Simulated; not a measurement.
## Al2O3 (R-3c): As_O-Ir_Al, q = +1

One charge state (+1) of a complex in Al2O3 (R-3c), run in a cell of 80 host atoms with 1 O and 1 Al taken out and 1 As and 1 Ir put in.

Main program and level: unnamed code; plane-wave PAW DFT, PBEsol; relaxation and single points of a defect supercell at fixed charge in a uniform background.

**1. The starting structure**

The cell holds 80 atoms: 31 Al, 1 Ir, 47 O and 1 As. Its edges and angles: a = 10.278 Å, b = 10.278 Å, c = 10.278 Å, α = 55.3°, β = 55.3°, γ = 55.3°. It derives from Al2O3 (space group R-3c). Nearest the centre at fractional (0.526, 0.352, 0.449): Ir2 at 0.93 Å, As49 at 0.93 Å, O18 at 2.13 Å, O47 at 2.19 Å, Al53 at 2.24 Å, O20 at 2.24 Å, O26 at 2.24 Å, Al41 at 2.47 Å. The cell carries charge +1.

Known beforehand: the electronic dielectric constant, (3.29, 3.29, 3.26), and the static one, (9.66, 9.66, 11.75), from a response run on this crystal (DFPT, PBEsol) at that run's own cell.

The cell's shortest repeat is 9.5 Å.

**2. Relaxation, PBEsol**

Each atom starts 0.05 Å or so off its site in a random direction. Forces are taken at one point at (¼, ¼, ¼). The cell holds 1 electron fewer than the neutral one, with a uniform background that keeps it neutral on the whole.

qp1.relax/input.yaml reads:

```yaml
crystal:
  lattice:
    - [4.77330533, 2.75586912, 8.67524507]
    - [-4.77330533, 2.75586912, 8.67524507]
    - [0.0, -5.51173823, 8.67524507]
  atoms:
    - { symbol: Al, position: [0.3239766, 0.3239766, 0.3239766] }
    - { symbol: Ir, position: [0.4260234, 0.4260234, 0.4260234] }
    - { symbol: Al, position: [0.0739766, 0.0739766, 0.0739766] }
    - { symbol: Al, position: [0.1760234, 0.1760234, 0.1760234] }
    - { symbol: O, position: [0.22208415, 0.02791585, 0.375] }
    - { symbol: O, position: [0.47208415, 0.125, 0.27791585] }
    - { symbol: O, position: [0.02791585, 0.375, 0.22208415] }
    - { symbol: O, position: [0.375, 0.22208415, 0.02791585] }
    - { symbol: O, position: [0.125, 0.27791585, 0.47208415] }
    - { symbol: O, position: [0.27791585, 0.47208415, 0.125] }
    - { symbol: Al, position: [0.3239766, 0.3239766, 0.8239766] }
    - { symbol: Al, position: [0.4260234, 0.4260234, 0.9260234] }
    - { symbol: Al, position: [0.0739766, 0.0739766, 0.5739766] }
    - { symbol: Al, position: [0.1760234, 0.1760234, 0.6760234] }
    - { symbol: O, position: [0.22208415, 0.02791585, 0.875] }
    - { symbol: O, position: [0.47208415, 0.125, 0.77791585] }
    - { symbol: O, position: [0.02791585, 0.375, 0.72208415] }
    - { symbol: O, position: [0.375, 0.22208415, 0.52791585] }
    - { symbol: O, position: [0.125, 0.27791585, 0.97208415] }
    - { symbol: O, position: [0.27791585, 0.47208415, 0.625] }
    - { symbol: Al, position: [0.3239766, 0.8239766, 0.3239766] }
    - { symbol: Al, position: [0.4260234, 0.9260234, 0.4260234] }
    - { symbol: Al, position: [0.0739766, 0.5739766, 0.0739766] }
    - { symbol: Al, position: [0.1760234, 0.6760234, 0.1760234] }
    - { symbol: O, position: [0.22208415, 0.52791585, 0.375] }
    - { symbol: O, position: [0.47208415, 0.625, 0.27791585] }
    - { symbol: O, position: [0.02791585, 0.875, 0.22208415] }
    - { symbol: O, position: [0.375, 0.72208415, 0.02791585] }
    - { symbol: O, position: [0.125, 0.77791585, 0.47208415] }
    - { symbol: O, position: [0.27791585, 0.97208415, 0.125] }
    - { symbol: Al, position: [0.3239766, 0.8239766, 0.8239766] }
    - { symbol: Al, position: [0.4260234, 0.9260234, 0.9260234] }
    - { symbol: Al, position: [0.0739766, 0.5739766, 0.5739766] }
    - { symbol: Al, position: [0.1760234, 0.6760234, 0.6760234] }
    - { symbol: O, position: [0.22208415, 0.52791585, 0.875] }
    - { symbol: O, position: [0.47208415, 0.625, 0.77791585] }
    - { symbol: O, position: [0.02791585, 0.875, 0.72208415] }
    - { symbol: O, position: [0.375, 0.72208415, 0.52791585] }
    - { symbol: O, position: [0.125, 0.77791585, 0.97208415] }
    - { symbol: O, position: [0.27791585, 0.97208415, 0.625] }
    - { symbol: Al, position: [0.8239766, 0.3239766, 0.3239766] }
    - { symbol: Al, position: [0.9260234, 0.4260234, 0.4260234] }
    - { symbol: Al, position: [0.5739766, 0.0739766, 0.0739766] }
    - { symbol: Al, position: [0.6760234, 0.1760234, 0.1760234] }
    - { symbol: O, position: [0.72208415, 0.02791585, 0.375] }
    - { symbol: O, position: [0.97208415, 0.125, 0.27791585] }
    - { symbol: O, position: [0.52791585, 0.375, 0.22208415] }
    - { symbol: O, position: [0.875, 0.22208415, 0.02791585] }
    - { symbol: As, position: [0.625, 0.27791585, 0.47208415] }
    - { symbol: O, position: [0.77791585, 0.47208415, 0.125] }
    - { symbol: Al, position: [0.8239766, 0.3239766, 0.8239766] }
    - { symbol: Al, position: [0.9260234, 0.4260234, 0.9260234] }
    - { symbol: Al, position: [0.5739766, 0.0739766, 0.5739766] }
    - { symbol: Al, position: [0.6760234, 0.1760234, 0.6760234] }
    - { symbol: O, position: [0.72208415, 0.02791585, 0.875] }
    - { symbol: O, position: [0.97208415, 0.125, 0.77791585] }
    - { symbol: O, position: [0.52791585, 0.375, 0.72208415] }
    - { symbol: O, position: [0.875, 0.22208415, 0.52791585] }
    - { symbol: O, position: [0.625, 0.27791585, 0.97208415] }
    - { symbol: O, position: [0.77791585, 0.47208415, 0.625] }
    - { symbol: Al, position: [0.8239766, 0.8239766, 0.3239766] }
    - { symbol: Al, position: [0.9260234, 0.9260234, 0.4260234] }
    - { symbol: Al, position: [0.5739766, 0.5739766, 0.0739766] }
    - { symbol: Al, position: [0.6760234, 0.6760234, 0.1760234] }
    - { symbol: O, position: [0.72208415, 0.52791585, 0.375] }
    - { symbol: O, position: [0.97208415, 0.625, 0.27791585] }
    - { symbol: O, position: [0.52791585, 0.875, 0.22208415] }
    - { symbol: O, position: [0.875, 0.72208415, 0.02791585] }
    - { symbol: O, position: [0.625, 0.77791585, 0.47208415] }
    - { symbol: O, position: [0.77791585, 0.97208415, 0.125] }
    - { symbol: Al, position: [0.8239766, 0.8239766, 0.8239766] }
    - { symbol: Al, position: [0.9260234, 0.9260234, 0.9260234] }
    - { symbol: Al, position: [0.5739766, 0.5739766, 0.5739766] }
    - { symbol: Al, position: [0.6760234, 0.6760234, 0.6760234] }
    - { symbol: O, position: [0.72208415, 0.52791585, 0.875] }
    - { symbol: O, position: [0.97208415, 0.625, 0.77791585] }
    - { symbol: O, position: [0.52791585, 0.875, 0.72208415] }
    - { symbol: O, position: [0.875, 0.72208415, 0.52791585] }
    - { symbol: O, position: [0.625, 0.77791585, 0.97208415] }
    - { symbol: O, position: [0.77791585, 0.97208415, 0.625] }
  host:
    repeats: [2, 2, 2]
    atoms:
      - { symbol: Al, position: [0.6479532, 0.6479532, 0.6479532] }
      - { symbol: Al, position: [0.8520468, 0.8520468, 0.8520468] }
      # ... 8 more atoms of the perfect host
total_charge: 1
basis:
  ecutwfc: 420
  xc_grid: 2
hamiltonian:
  xc: pbesol
  pseudopotentials: { kind: paw, paw: { folder: soft_1 }, xc_functional: pbe }
kpoints:
  mp_grid: { grid: [1, 1, 1], shift: [0.25, 0.25, 0.25] }
scf:
  occupations: { method: fixed }
  max_iter: 60
output:
  forces: true
  charged_corrections:
    epsilon: [3.29, 3.29, 3.26]
    static_epsilon: [9.66, 9.66, 11.75]
    defect_position: [0.525512, 0.35197, 0.449054]
relax:
  f_tol: 0.02
  max_steps: 80
  random_displacement: { amplitude: 0.05, seed: 9815 }
checkpoint:
  write: "../qp1.relax.run"
  compress: false
  write_wavefunctions: true
  write_every: 100000
```

Started as:

```sh
dft run input.yaml --threads 4 --pin off --max-ram 7536MiB --backend cpu --events-out ev --progress --plain --runs-dir out
```

Numbers of over 12 decimals in the logs are rounded to 6 here.

What it wrote:

```text
[... repeated set-up lines and file paths are left out, and long positions are rounded to six places ...]
Engine: dft, aarch64-unknown-linux-gnu
Pseudopotentials: kind: paw
Pseudopotential: Al, paw, valence charge 3, recommended cutoff 420 eV (normal), soft_1/Al.paw
Pseudopotential: Ir, paw, valence charge 17, recommended cutoff 420 eV (normal), soft_1/Ir.paw
Pseudopotential: O, paw, valence charge 6, recommended cutoff 420 eV (normal), soft_1/O.paw
Pseudopotential: As, paw, valence charge 15, recommended cutoff 420 eV (normal), soft_1/As.paw
Functional definition: PBEsol
  exchange = pbesol_x
  correlation = pbesol_c
Crystal: 80 atoms, lattice volume = 684.717 Å³
Basis set: ecut = 420 eV, 13355 PW (Γ), exchange–correlation on 144×144×144 points (8 copies of the dense FFT grid, shifted against one another)
Bands: 283, of which v1, the nominal top of the filled ones, is band 203 counted from 1 (202 counted from 0)
Symmetry: 1 space group operations
k-points: 1
Non-local potential: Al, projectors of the file, l = 0: 2, l = 1: 2, l = 2: 1
Non-local potential: Ir, projectors of the file, l = 0: 3, l = 1: 2, l = 2: 2, l = 3: 1
Non-local potential: O, projectors of the file, l = 0: 2, l = 1: 2, l = 2: 1
Non-local potential: As, projectors of the file, l = 0: 2, l = 1: 2, l = 2: 3, l = 3: 1
PAW form: soft (Blöchl's): semilocal exchange-correlation on the pseudo side does not see the compensation charge
PAW frozen core: Al, regenerated for the run's functional, and the local potential with it (the file was generated under x = pbe(κ = 0.804, μ = 0.219515), c = pbe(β = 0.066725))
PAW frozen core: Ir, regenerated for the run's functional, and the local potential with it (the file was generated under x = pbe(κ = 0.804, μ = 0.219515), c = pbe(β = 0.066725))
PAW frozen core: O, regenerated for the run's functional, and the local potential with it (the file was generated under x = pbe(κ = 0.804, μ = 0.219515), c = pbe(β = 0.066725))
PAW frozen core: As, regenerated for the run's functional, and the local potential with it (the file was generated under x = pbe(κ = 0.804, μ = 0.219515), c = pbe(β = 0.066725))
PAW one-centre angular grid: Al, 110 points (default); XC on 64 Gauss nodes
PAW one-centre angular grid: Ir, 590 points (default); XC on 64 Gauss nodes
PAW one-centre angular grid: O, 110 points (default); XC on 64 Gauss nodes
PAW one-centre angular grid: As, 590 points (default); XC on 64 Gauss nodes
Initial density: superposition of atomic densities (chi_scale 0.1, normalization cell, long waves kept (reshape's long-wave potential 0.83 eV rms))
Initial wavefunctions: pseudopotential atomic-orbital guess
Functional: x = pbesol(κ = 0.804, μ = 0.123457), c = pbesol(β = 0.046)
SCF iter   1: F=—  HF=-59385.149290 eV  |F-HF|=—  |Δ(HF+E_count)|=         —  Δρ=1.21e-1  dr2=1.64e2  ethr=3.10e-3  ⟨swp⟩=5.0  Hψ=868  notcnv=0  defer=77
preconditioner: auto → Resta (q_TF=auto, 2.501 Å⁻¹)  ε∞=3.5  [insulator: Δε(μ)=0.111 eV  Ē_g=17.821 eV  n_scr=174 (ndim 8)  ℏωp=28.0 eV  f_vac=0.000  ε∞_Penn≈3.5]
SCF iter   2: F=—  HF=-59347.153978 eV  |F-HF|=—  |Δ(HF+E_count)|=    3.80e1  Δρ=5.06e-2  dr2=1.52e1  ethr=3.10e-3  ⟨swp⟩=4.0  Hψ=506  notcnv=0  defer=77
SCF iter   3: F=—  HF=-59343.539129 eV  |F-HF|=—  |Δ(HF+E_count)|=    3.61e0  Δρ=2.76e-2  dr2=3.78e0  ethr=3.10e-3  ⟨swp⟩=3.0  Hψ=497  notcnv=0  defer=78
SCF iter   4: F=—  HF=-59343.273689 eV  |F-HF|=—  |Δ(HF+E_count)|=   2.65e-1  Δρ=2.23e-2  dr2=3.03e0  ethr=9.31e-4  ⟨swp⟩=3.0  Hψ=497  notcnv=0  defer=78
SCF iter   5: F=—  HF=-59342.903819 eV  |F-HF|=—  |Δ(HF+E_count)|=   3.70e-1  Δρ=1.02e-2  dr2=5.99e-1  ethr=7.47e-4  ⟨swp⟩=2.0  Hψ=296  notcnv=0  defer=78
SCF iter   6: F=—  HF=-59342.824033 eV  |F-HF|=—  |Δ(HF+E_count)|=   7.98e-2  Δρ=5.67e-3  dr2=1.59e-1  ethr=1.48e-4  ⟨swp⟩=3.0  Hψ=358  notcnv=0  defer=78
SCF iter   7: F=—  HF=-59342.889030 eV  |F-HF|=—  |Δ(HF+E_count)|=   6.50e-2  Δρ=1.87e-2  dr2=1.72e0  ethr=3.92e-5  ⟨swp⟩=3.0  Hψ=413  notcnv=0  defer=78  recentre
SCF iter   8: F=—  HF=-59342.818937 eV  |F-HF|=—  |Δ(HF+E_count)|=   7.01e-2  Δρ=5.15e-3  dr2=1.34e-1  ethr=3.92e-5  ⟨swp⟩=3.0  Hψ=357  notcnv=0  defer=78
SCF iter   9: F=—  HF=-59342.826377 eV  |F-HF|=—  |Δ(HF+E_count)|=   7.44e-3  Δρ=8.12e-3  dr2=3.41e-1  ethr=3.31e-5  ⟨swp⟩=2.0  Hψ=208  notcnv=0  defer=78  recentre
SCF iter  10: F=—  HF=-59342.813952 eV  |F-HF|=—  |Δ(HF+E_count)|=   1.24e-2  Δρ=2.01e-3  dr2=2.07e-2  ethr=3.31e-5  ⟨swp⟩=2.0  Hψ=209  notcnv=0  defer=77
SCF iter  11: F=—  HF=-59342.814591 eV  |F-HF|=—  |Δ(HF+E_count)|=   6.39e-4  Δρ=3.41e-3  dr2=5.81e-2  ethr=5.09e-6  ⟨swp⟩=1.0  Hψ=207  notcnv=0  defer=77  recentre
SCF iter  12: F=—  HF=-59342.815493 eV  |F-HF|=—  |Δ(HF+E_count)|=   9.02e-4  Δρ=4.57e-3  dr2=1.11e-1  ethr=5.09e-6  ⟨swp⟩=2.0  Hψ=208  notcnv=0  defer=77
SCF iter  13: F=—  HF=-59342.814032 eV  |F-HF|=—  |Δ(HF+E_count)|=   1.46e-3  Δρ=1.22e-3  dr2=7.35e-3  ethr=5.09e-6  ⟨swp⟩=1.0  Hψ=291  notcnv=0  defer=76
SCF iter  14: F=—  HF=-59342.814308 eV  |F-HF|=—  |Δ(HF+E_count)|=   2.76e-4  Δρ=3.59e-4  dr2=6.12e-4  ethr=1.81e-6  ⟨swp⟩=1.0  Hψ=207  notcnv=0  defer=76
SCF iter  15: F=—  HF=-59342.814306 eV  |F-HF|=—  |Δ(HF+E_count)|=   1.46e-6  Δρ=4.32e-4  dr2=9.09e-4  ethr=1.51e-7  ⟨swp⟩=1.0  Hψ=207  notcnv=0  defer=76
SCF iter  16: F=—  HF=-59342.814289 eV  |F-HF|=—  |Δ(HF+E_count)|=   1.71e-5  Δρ=8.59e-5  dr2=3.83e-5  ethr=1.51e-7  ⟨swp⟩=1.0  Hψ=207  notcnv=0  defer=76
SCF iter  17: F=-59342.814288 eV  HF=-59342.814288 eV  |F-HF|=5.98e-7  |Δ(HF+E_count)|=   8.31e-7  Δρ=1.30e-5  dr2=8.19e-7  ethr=2.46e-9  ⟨swp⟩=2.0  Hψ=697  notcnv=0
SCF 1 converged in 17 iterations: F = -59342.814288 eV  dr2 = 8.19e-7
  greatest PAW one-centre occupation: 1.002 electrons in one spin orbital (limit 2), on the Ir atom at site 1 (counted from 0), in its partial waves of l = 1
relax step   1: F+E_penalty+E_count = -59342.81428784 eV  Δ(F+E_penalty+E_count) = +0.000e0 eV  max|allowed force component| = 1.526e1 eV/Å  Δτ_max = 0.0000 Å  (17 SCF iters, dr2 threshold 1.00e-5 eV, accepted)
[... the SCF cycles and remarks between the steps are left out from here to the last step ...]
relax step   2: F+E_penalty+E_count = -59350.17630608 eV  Δ(F+E_penalty+E_count) = -7.362e0 eV  max|allowed force component| = 7.020e0 eV/Å  Δτ_max = 0.1948 Å  (11 SCF iters, dr2 threshold 1.00e-4 eV, accepted)
relax step   3: F+E_penalty+E_count = -59353.62962210 eV  Δ(F+E_penalty+E_count) = -3.453e0 eV  max|allowed force component| = 2.568e0 eV/Å  Δτ_max = 0.2000 Å  (7 SCF iters, dr2 threshold 1.00e-4 eV, accepted)
relax step   4: F+E_penalty+E_count = -59354.45071993 eV  Δ(F+E_penalty+E_count) = -8.211e-1 eV  max|allowed force component| = 1.786e0 eV/Å  Δτ_max = 0.2000 Å  (7 SCF iters, dr2 threshold 1.00e-4 eV, accepted)
relax step   5: F+E_penalty+E_count = -59354.72099833 eV  Δ(F+E_penalty+E_count) = -2.703e-1 eV  max|allowed force component| = 4.731e-1 eV/Å  Δτ_max = 0.2000 Å  (7 SCF iters, dr2 threshold 1.00e-4 eV, accepted)
relax step   6: F+E_penalty+E_count = -59354.81717609 eV  Δ(F+E_penalty+E_count) = -9.618e-2 eV  max|allowed force component| = 3.202e-1 eV/Å  Δτ_max = 0.0330 Å  (6 SCF iters, dr2 threshold 1.57e-5 eV, accepted)
relax step   7: F+E_penalty+E_count = -59354.85978327 eV  Δ(F+E_penalty+E_count) = -4.261e-2 eV  max|allowed force component| = 3.073e-1 eV/Å  Δτ_max = 0.0506 Å  (6 SCF iters, dr2 threshold 7.19e-6 eV, accepted)
relax step   8: F+E_penalty+E_count = -59355.02374420 eV  Δ(F+E_penalty+E_count) = -1.640e-1 eV  max|allowed force component| = 3.852e-1 eV/Å  Δτ_max = 0.1955 Å  (7 SCF iters, dr2 threshold 4.33e-5 eV, accepted)
relax step   9: F+E_penalty+E_count = -59355.18951184 eV  Δ(F+E_penalty+E_count) = -1.658e-1 eV  max|allowed force component| = 5.870e-1 eV/Å  Δτ_max = 0.1960 Å  (7 SCF iters, dr2 threshold 1.00e-4 eV, accepted)
relax step  10: F+E_penalty+E_count = -59355.28264465 eV  Δ(F+E_penalty+E_count) = -9.313e-2 eV  max|allowed force component| = 5.833e-1 eV/Å  Δτ_max = 0.1210 Å  (7 SCF iters, dr2 threshold 1.00e-4 eV, accepted)
relax step  11: F+E_penalty+E_count = -59355.35487253 eV  Δ(F+E_penalty+E_count) = -7.223e-2 eV  max|allowed force component| = 2.332e-1 eV/Å  Δτ_max = 0.0393 Å  (5 SCF iters, dr2 threshold 1.00e-4 eV, accepted)
relax step  12: F+E_penalty+E_count = -59355.36942081 eV  Δ(F+E_penalty+E_count) = -1.455e-2 eV  max|allowed force component| = 1.373e-1 eV/Å  Δτ_max = 0.0340 Å  (6 SCF iters, dr2 threshold 8.69e-6 eV, accepted)
relax step  13: F+E_penalty+E_count = -59355.37605080 eV  Δ(F+E_penalty+E_count) = -6.630e-3 eV  max|allowed force component| = 1.022e-1 eV/Å  Δτ_max = 0.0134 Å  (6 SCF iters, dr2 threshold 3.01e-6 eV, accepted)
relax step  14: F+E_penalty+E_count = -59355.37797381 eV  Δ(F+E_penalty+E_count) = -1.923e-3 eV  max|allowed force component| = 5.042e-2 eV/Å  Δτ_max = 0.0070 Å  (6 SCF iters, dr2 threshold 3.62e-6 eV, accepted)
relax step  15: F+E_penalty+E_count = -59355.37859238 eV  Δ(F+E_penalty+E_count) = -6.186e-4 eV  max|allowed force component| = 1.684e-2 eV/Å  Δτ_max = 0.0063 Å  (6 SCF iters, dr2 threshold 6.19e-7 eV, accepted)
iter 1 solved again at ethr=5.04e-12 eV; its pass at ethr=3.10e-3 eV (dr2=2.04e-8 eV) is discarded
SCF iter   1: F=—  HF=-59355.378584 eV  |F-HF|=—  |Δ(HF+E_count)|=         —  Δρ=1.83e-6  dr2=2.04e-8  ethr=5.04e-12  ⟨swp⟩=2.0  Hψ=823  notcnv=0  defer=76
SCF iter   2: F=-59355.378592 eV  HF=-59355.378592 eV  |F-HF|=6.98e-10  |Δ(HF+E_count)|=   8.61e-6  Δρ=1.04e-6  dr2=7.56e-9  ethr=5.03e-12  ⟨swp⟩=3.0  Hψ=693  notcnv=0
SCF 16 converged in 2 iterations: F = -59355.378592 eV  dr2 = 7.56e-9
relax step  16: F+E_penalty+E_count = -59355.37859239 eV  Δ(F+E_penalty+E_count) = -4.788e-9 eV  max|allowed force component| = 1.685e-2 eV/Å  Δτ_max = 0.0000 Å  (2 SCF iters, accepted)
NSCF: frozen V_eff on 1 k-points
the band table was solved once a step of the walk had ended and its energy, with any forces and stress, was formed, with the checks that follow a solve (1432 applications of the Hamiltonian). They found nothing against the state; [...]
SCF converged after 2 iterations
Free energy (F): -59355.378592 eV
Harris-Foulkes:  -59355.378592 eV  (|F-HF|=6.98e-10)
Internal energy: -59355.378592 eV  (E = F + TS)
E sigma→0 (E₀):  -59355.378592 eV
Fermi energy:    10.725615 eV
--- Per-component energies (eV) ---
  E_band       = 91.160379
  E_kinetic    = 9555.688498
  E_local      = -20191.732514  (includes V_loc(G=0)·N_el)
  E_nonlocal   = 2575.994714
  E_hartree    = 8176.420236
  E_xc         = -4869.657516
  E_vxc        = -5622.310047  (∫ρ·V_xc dr)
  E_paw        = -32670.543741  (= ΣΔE_a)
  E_vpaw       = -2579.358040  (= ΣTr[D̂ρ^β])
  E_aug_tail   = 0.037613  (compensation charges beyond the density's cutoff)
  E_ewald      = -21935.069503
  E_core_change = 3.483621  (= ΣΔE_core)
  E_smearing   = -0.000000  (= −TS)
  E_closure    = 0.000000  (closes the sum)
  E_deformation_potential = 19.203718  (in the stress; not in F)
  Σ components = -59355.378592   (vs F -59355.378592, Δ=0.00e0)
--- Forces (eV/Å), atoms counted from 1 ---
  atom   1  Al     0.00017335     0.00229019     0.00224587
  atom   2  Ir     0.01259057     0.00959570     0.01685296
  [... 13 atoms left out ...]
  atom  16  O      0.00175143     0.00314799     0.00080328
  [... 1 atom left out ...]
  atom  18  O     -0.00220224     0.00021521     0.00108334
  [... 1 atom left out ...]
  atom  20  O      0.00243168     0.00177542    -0.00700459
  [... 5 atoms left out ...]
  atom  26  O     -0.00043233    -0.00551783    -0.00688771
  [... 14 atoms left out ...]
  atom  41  Al    -0.00032221     0.00307665     0.00542019
  [... 5 atoms left out ...]
  atom  47  O     -0.00543732    -0.00042413     0.00008502
  [... 1 atom left out ...]
  atom  49  As    -0.01529190    -0.00334910     0.00886048
  [... 3 atoms left out ...]
  atom  53  Al     0.00044128    -0.00721915    -0.00443664
  atom  54  Al    -0.00417609    -0.01270270    -0.00980380
  [... 26 atoms left out ...]
  max |Σ_I F_I| component: 4.66e-5 eV/Å
--- Charged-cell corrections in eV (Makov–Payne, q = +1.000 e, ε = [9.660, 9.660, 11.750]) ---
  F (periodic)     = -59355.378592  (uncorrected; the corrections below are reported, never added to it)
  E_corr1          = +0.228800  (monopole, q²α_M/2ε̄L, of the cell on which ε is isotropic)
  F Makov-Payne    = -59355.149793  (F + E_corr1; no measured alignment; for a localised charge, not one spread in a band: unchecked)
  no potential alignment in this run, which stands beside a crystal: run the host's input off dft write-host-input, and read the two finished runs by dft place-levels (neither reads a slab, a wire or a sheet, whose cell leaves a vacuum)
--- Band table (eV) ---
  k-point 0: bands = ["-81.5143", "-38.5854", "-38.4005", "-38.3084", [... 275 left out ...] "21.0729", "21.1184", "21.1725", "21.2455"]
--- Relaxed structure (16 steps of the walk, 16 accepted, 0 SCFs on fresh bases) ---
  F+E_penalty+E_count = -59355.37859239 eV   max|allowed force component| = 1.685e-2 eV/Å
  atoms:
    - { symbol: Al, position: [0.316233, 0.322122, 0.324887] }
    - { symbol: Ir, position: [0.419583, 0.429769, 0.417255] }
    [... 13 atoms left out ...]
    - { symbol: O, position: [0.468465, 0.128491, 0.778862] }
    [... 1 atom left out ...]
    - { symbol: O, position: [0.370870, 0.213056, 0.533238] }
    [... 1 atom left out ...]
    - { symbol: O, position: [0.265122, 0.472448, 0.639308] }
    [... 5 atoms left out ...]
    - { symbol: O, position: [0.472579, 0.642677, 0.257814] }
    [... 14 atoms left out ...]
    - { symbol: Al, position: [0.900244, 0.320297, 0.205138] }
    [... 5 atoms left out ...]
    - { symbol: O, position: [0.529098, 0.383495, 0.203597] }
    [... 1 atom left out ...]
    - { symbol: As, position: [0.665725, 0.329438, 0.437285] }
    [... 3 atoms left out ...]
    - { symbol: Al, position: [0.565154, 0.068343, 0.586931] }
    - { symbol: Al, position: [0.684950, 0.167973, 0.697216] }
    [... 26 atoms left out ...]
```

Run time: 1.9 min. Hardware: 4 threads of Arm Neoverse V2, shared host; peak memory 1.5 GiB.

(Part 1 of 2 ends here.)

[Logs are printed without paths, hosts, clocks, repeated set-up lines and the standing remarks that a program may print on its own settings, such as how far it seeks lower states.]

[Hosts, paths, dates, database ids (printed as entryN), source tags and the programs' standing remarks are cut or masked in the printed files.]

[A defect's name tells the site on which it was built; relaxed atoms can leave that site.]

[For some hosts the program warned that the k-mesh of the response run may be too coarse for force constants and the static dielectric constant; such warnings are not shown here.]
